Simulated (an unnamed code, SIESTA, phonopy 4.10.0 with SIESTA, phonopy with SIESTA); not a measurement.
# LiH (Fm-3m): converging finite-displacement phonons, part 3 of 3

Wanted: convergence of finite-displacement phonons of LiH (Fm-3m).

unnamed code; DFT PBE, scalar-relativistic, plane waves, PAW (first level; the others are named where they enter).

So far, highest optical zone-centre mode (no LO-TO term) (cm⁻¹): step 5 (reference phonons by linear response, PBE) 585; step 7 (from forces to phonons, basis TZP) 606; step 10 (force constants by phonopy, basis SZ) 639; step 13 (from forces to phonons, basis SZP) 616.

The database entry behind the starting cell differs from later determinations by our own check (the deuteride, about 0.2 % short), so it need not match the best structure at ambient conditions.

## (16) From forces to phonons, basis DZ

Level of this step: DFT PBE, numerical atomic orbitals (DZ), PseudoDojo norm-conserving pseudopotentials converted to PSML (phonopy 4.10.0 with SIESTA).

The input, phonons.py:

```python
import numpy as np
import phonopy

ph = phonopy.load('phonopy_disp.yaml', produce_fc=False, is_nac=False)
f = np.load('forces.npy')
ph.forces = f - f.mean(axis=1, keepdims=True)
ph.produce_force_constants()
ph.symmetrize_force_constants()
ph.run_qpoints([[0, 0, 0]])
print('THz', np.round(ph.qpoints.frequencies[0], 3))
ph.set_irreps([0, 0, 0], degeneracy_tolerance=0.05)
ph.show_irreps()
```

On the command line:

```bash
$ python phonons.py
```

The log of the run:

```text
THz [ 0.     0.     0.    24.644 24.644 24.644]

-------------------------------
  Irreducible representations
-------------------------------
q-point: [0. 0. 0.]
Point group: m-3m
Point group at q-point: m-3m

Original rotation matrices:

     1         2         3         4         5         6
 --------  --------  --------  --------  --------  --------
  1  0  0  -1  0  0   1  1  1  -1 -1 -1   0  1  0   0 -1  0
  0  1  0   0 -1  0   0  0 -1   0  0  1   1  0  0  -1  0  0
  0  0  1   0  0 -1  -1  0  0   1  0  0  -1 -1 -1   1  1  1

     7         8         9        10        11        12
 --------  --------  --------  --------  --------  --------
[...]
13        14        15        16        17        18
 --------  --------  --------  --------  --------  --------
[...]
37        38        39        40        41        42
[...]
43        44        45        46        47        48
[...]
Transformation matrix:

-0.500  0.000 -0.500
 0.000  0.500  0.500
 0.500  0.500  0.000

[...]
C4        S4       C4^2       sgh       C2        sgd
[...]
C4^2       sgh       C2        sgd       C3        S6
[...]
C2        sgd       C3        S6        C4        S4
[...]
C3        S6        C2        sgd       C3        S6
[...]
C4        S4        C3        S6        C4        S4
[...]
C3        S6        C2        sgd       C3        S6
 --------  --------  --------  --------  --------  --------
[...]
C2        sgd       C3        S6        C4        S4
 --------  --------  --------  --------  --------  --------
[...]
0  0 -1   0  0  1   0  0 -1   0  0  1   0  0 -1   0  0  1
  0 -1  0   0  1  0  -1  0  0   1  0  0   0  1  0   0 -1  0

Character table:

  1 (   0.000): T1u
    ( 3,   0.0) ( 3, 180.0) ( 1,   0.0) ( 1, 180.0) ( 1, 180.0) ( 1,   0.0)
    ( 1,   0.0) ( 1, 180.0) ( 1, 180.0) ( 1,   0.0) ( 1, 180.0) ( 1,   0.0)
    ( 1, 180.0) ( 1,   0.0) ( 1, 180.0) ( 1,   0.0) ( 0,   0.0) ( 0,   0.0)
[...]
4 (  24.644): T1u
[...]
( 0,   0.0) ( 0,   0.0) ( 1, 180.0) ( 1,   0.0) ( 0,   0.0) ( 0,   0.0)
    ( 1, 180.0) ( 1,   0.0) ( 0,   0.0) ( 0,   0.0) ( 1,   0.0) ( 1, 180.0)
```

The highest optical mode goes from 585 cm⁻¹ in the first run to 822 cm⁻¹ in the same cell.

## (17) Side by side: unnamed-code PBE and SIESTA PBE DZ

Worked out from the results:

```
root-mean-square difference : 237.4 cm⁻¹
largest difference          : 237.4 cm⁻¹
```

Optical modes, paired by symmetry label. Frequencies side by side, by row:

| q (reciprocal lattice) | mode | unnamed-code PBE (cm⁻¹) | SIESTA PBE DZ (cm⁻¹) |
| --- | --- | --- | --- |
| 0 0 0 | 4 | 584.6 | 822 |
| 0 0 0 | 5 | 584.6 | 822 |
| 0 0 0 | 6 | 584.6 | 822 |

The largest difference on the solved modes is 237.4 cm⁻¹, 41 % of the first level's highest frequency, on a mode that goes from 585 to 822 cm⁻¹.

## (18) Displaced cells, basis DZP

Strictly confined atomic orbitals (DZP) keep the basis small; forces then carry an error of the basis and a ripple from the real-space grid.

This step: DFT PBE, numerical atomic orbitals (DZP), PseudoDojo norm-conserving pseudopotentials converted to PSML (SIESTA 5.4.2).

The input, forces.py:

```python
import os
import numpy as np
from ase.io import read, write
from ase.units import Rydberg
from ase.calculators.siesta import Siesta
from ase.calculators.siesta.parameters import Species
from glob import glob

def calculator(label):
    return Siesta(label='siesta', directory=label, command='mpirun -n 2 siesta < PREFIX.fdf > PREFIX.out', xc='PBE', basis_set='DZP',
                  energy_shift=0.002 * Rydberg, mesh_cutoff=800 * Rydberg, spin='non-polarized', pseudo_path=os.path.abspath('pseudo'), symlink_pseudos=True,
                  species=[Species(symbol=e, basis_set='DZP', pseudopotential=e + '.psml') for e in ['Li', 'H']],
                  fdf_arguments={'kgrid.MonkhorstPack': ['8 0 0 0.0', '0 8 0 0.0', '0 0 8 0.0'], 'SCF.DM.Tolerance': 1e-6, 'MaxSCFIterations': 200, 'SCF.MustConverge': True,
                                 'ElectronicTemperature': '0.01 eV', 'SCF.Mixer.Weight': 0.2, 'SCF.Mixer.History': 8, 'Diag.ParallelOverK': True, 'PAO.Polarization.NonPerturbative': True,
                                 'Grid.CellSampling': ['0.5 0.5 0.0', '0.5 0.0 0.5', '0.0 0.5 0.5']})

forces = []
for name in sorted(glob('POSCAR-*')):
    atoms = read(name, format='vasp')
    atoms.calc = calculator(name.replace('POSCAR', 'disp'))
    forces.append(atoms.get_forces())
    print(name, 'energy', round(atoms.get_potential_energy(), 6), 'eV  largest force', round(float(abs(forces[-1]).max()), 5), 'eV/A', flush=True)
np.save('forces.npy', np.array(forces))
```

The input, POSCAR:

```
Li H 
 1.0000000000000000
    -2.0034510988999998    0.0000000000000000    2.0034510988999998
     0.0000000000000000    2.0034510988999998    2.0034510988999998
    -2.0034510988999998    2.0034510988999998    0.0000000000000000
 Li  H  
   1   1
Direct
 -0.0000000000000000  0.0000000000000000 -0.0000000000000000
  0.5000000000000000  0.5000000000000000  0.5000000000000000
```

The input, displace.py:

```python
import phonopy
from phonopy.interface.calculator import read_crystal_structure, write_supercells_with_displacements

cell, info = read_crystal_structure('POSCAR', interface_mode='vasp')
ph = phonopy.Phonopy(cell, supercell_matrix=[1, 1, 1], primitive_matrix='P')
ph.generate_displacements(distance=0.02)
write_supercells_with_displacements('vasp', ph.supercell, ph.supercells_with_displacements)
ph.save('phonopy_disp.yaml')
print(len(ph.supercells_with_displacements), 'displaced supercells of', len(ph.supercell), 'atoms')
```

On the command line:

```bash
$ python displace.py
$ python forces.py
```

The log of the run:

```text
POSCAR-001 energy -212.640052 eV  largest force 0.0162 eV/A
POSCAR-002 energy -212.640052 eV  largest force 0.01618 eV/A
```

The largest force component is 0.016 eV/Å.

## (19) Force constants by phonopy, basis DZP

phonons.py is that of step 16.

On the command line:

```bash
$ python phonons.py
```

The log of the run:

```text
THz [-0.     0.     0.    17.825 17.825 17.825]

-------------------------------
  Irreducible representations
-------------------------------
q-point: [0. 0. 0.]
Point group: m-3m
Point group at q-point: m-3m

Original rotation matrices:

     1         2         3         4         5         6
 --------  --------  --------  --------  --------  --------
  1  0  0  -1  0  0   1  1  1  -1 -1 -1   0  1  0   0 -1  0
  0  1  0   0 -1  0   0  0 -1   0  0  1   1  0  0  -1  0  0
  0  0  1   0  0 -1  -1  0  0   1  0  0  -1 -1 -1   1  1  1

     7         8         9        10        11        12
 --------  --------  --------  --------  --------  --------
[...]
13        14        15        16        17        18
 --------  --------  --------  --------  --------  --------
[...]
37        38        39        40        41        42
[...]
43        44        45        46        47        48
[...]
Transformation matrix:

-0.500  0.000 -0.500
 0.000  0.500  0.500
 0.500  0.500  0.000

[...]
C4        S4       C4^2       sgh       C2        sgd
[...]
C4^2       sgh       C2        sgd       C3        S6
[...]
C2        sgd       C3        S6        C4        S4
[...]
C3        S6        C2        sgd       C3        S6
[...]
C4        S4        C3        S6        C4        S4
[...]
C3        S6        C2        sgd       C3        S6
 --------  --------  --------  --------  --------  --------
[...]
C2        sgd       C3        S6        C4        S4
 --------  --------  --------  --------  --------  --------
[...]
0  0 -1   0  0  1   0  0 -1   0  0  1   0  0 -1   0  0  1
  0 -1  0   0  1  0  -1  0  0   1  0  0   0  1  0   0 -1  0

Character table:

  1 (   0.000): T1u
    ( 3,   0.0) ( 3, 180.0) ( 1,   0.0) ( 1, 180.0) ( 1, 180.0) ( 1,   0.0)
    ( 1,   0.0) ( 1, 180.0) ( 1, 180.0) ( 1,   0.0) ( 1, 180.0) ( 1,   0.0)
    ( 1, 180.0) ( 1,   0.0) ( 1, 180.0) ( 1,   0.0) ( 0,   0.0) ( 0,   0.0)
[...]
4 (  17.825): T1u
[...]
( 0,   0.0) ( 0,   0.0) ( 1, 180.0) ( 1,   0.0) ( 0,   0.0) ( 0,   0.0)
    ( 1, 180.0) ( 1,   0.0) ( 0,   0.0) ( 0,   0.0) ( 1,   0.0) ( 1, 180.0)
```

The highest optical mode goes from 585 cm⁻¹ in the first run to 595 cm⁻¹ in the same cell.

## (20) The two compared: unnamed-code PBE and SIESTA PBE DZP

Worked out from the results:

- root-mean-square difference: 10 cm⁻¹
- largest difference: 10 cm⁻¹

Optical modes, paired by symmetry label. Frequencies side by side, by row:

| q (reciprocal lattice) | mode | unnamed-code PBE (cm⁻¹) | SIESTA PBE DZP (cm⁻¹) |
| --- | --- | --- | --- |
| 0 0 0 | 4 | 584.6 | 594.6 |
| 0 0 0 | 5 | 584.6 | 594.6 |
| 0 0 0 | 6 | 584.6 | 594.6 |

The largest difference on the solved modes is 10.0 cm⁻¹, 1.7 % of the first level's highest frequency, on a mode that goes from 585 to 595 cm⁻¹.

## (21) All levels side by side

Results are set side by side.

Optical modes at the zone centre, no LO-TO term; the CPU times of displaced-cell rows hold their relaxation where they had one. Levels:

| level | volume (Å³/atom) | highest (cm⁻¹) | median (cm⁻¹) | lowest optical (cm⁻¹) | imaginary modes | CPU time (s) |
| --- | --- | --- | --- | --- | --- | --- |
| unnamed-code PBE | 8.041 | 584.6 | 584.6 | 584.6 | 0 | 4.6 |
| SIESTA PBE TZP | 8.041 | 605.7 | 605.7 | 605.7 | 0 | – |
| SIESTA PBE SZ | 8.041 | 639.1 | 639.1 | 639.1 | 0 | – |
| SIESTA PBE SZP | 8.041 | 616.3 | 616.3 | 616.3 | 0 | – |
| SIESTA PBE DZ | 8.041 | 822 | 822 | 822 | 0 | – |
| SIESTA PBE DZP | 8.041 | 594.6 | 594.6 | 594.6 | 0 | – |

The highest mode spans 584.6 to 822.0 cm⁻¹ over the rows.

## (22) Results

```json
{
  "space group after relaxation": "Fm-3m",
  "volume per atom": "8.04 Å³",
  "gap on the k-mesh": "2.98 eV",
  "highest and lowest optical mode, unnamed-code PBE": "585 and 585 cm⁻¹",
  "highest and lowest optical mode, SIESTA PBE TZP": "606 and 606 cm⁻¹",
  "highest and lowest optical mode, SIESTA PBE SZ": "639 and 639 cm⁻¹",
  "highest and lowest optical mode, SIESTA PBE SZP": "616 and 616 cm⁻¹",
  "highest and lowest optical mode, SIESTA PBE DZ": "822 and 822 cm⁻¹",
  "highest and lowest optical mode, SIESTA PBE DZP": "595 and 595 cm⁻¹",
  "highest optical zone-centre mode (no LO-TO term) (first level)": "584.6 cm⁻¹"
}
```

No other member holds the modes within 6 cm⁻¹ of SIESTA PBE TZP; the nearest moves one by 10.6 cm⁻¹, so the series doesn't show convergence. Against the linear-response reference SIESTA PBE TZP misses by 3.6 % of its highest frequency (root mean square), an offset that the series doesn't resolve (program, basis, potentials); SIESTA PBE DZP comes nearer, at 1.7 %. With unnamed-code PBE the optical modes of LiH at the zone centre lie at 585 cm⁻¹, so it is stable at Γ. Without the LO-TO term the highest polar mode is the transverse one. No row of the table has an imaginary mode at the zone centre; other wavevectors were not solved. All members share one cell. These are harmonic frequencies at zero temperature: anharmonic shifts and linewidths and thermal expansion are left out. The unnamed code's log warns that force constants on this k mesh are to be taken as unconverged.

[Host names and launcher messages were left out of these logs when they were recorded.]

[Logs are printed without paths, hosts, clocks, repeated set-up lines and the standing remarks that a program may print on its own settings, such as how far it seeks lower states.]

[Hosts, paths, dates, database ids (printed as entryN), source tags and the programs' standing remarks are cut or masked in the printed files.]
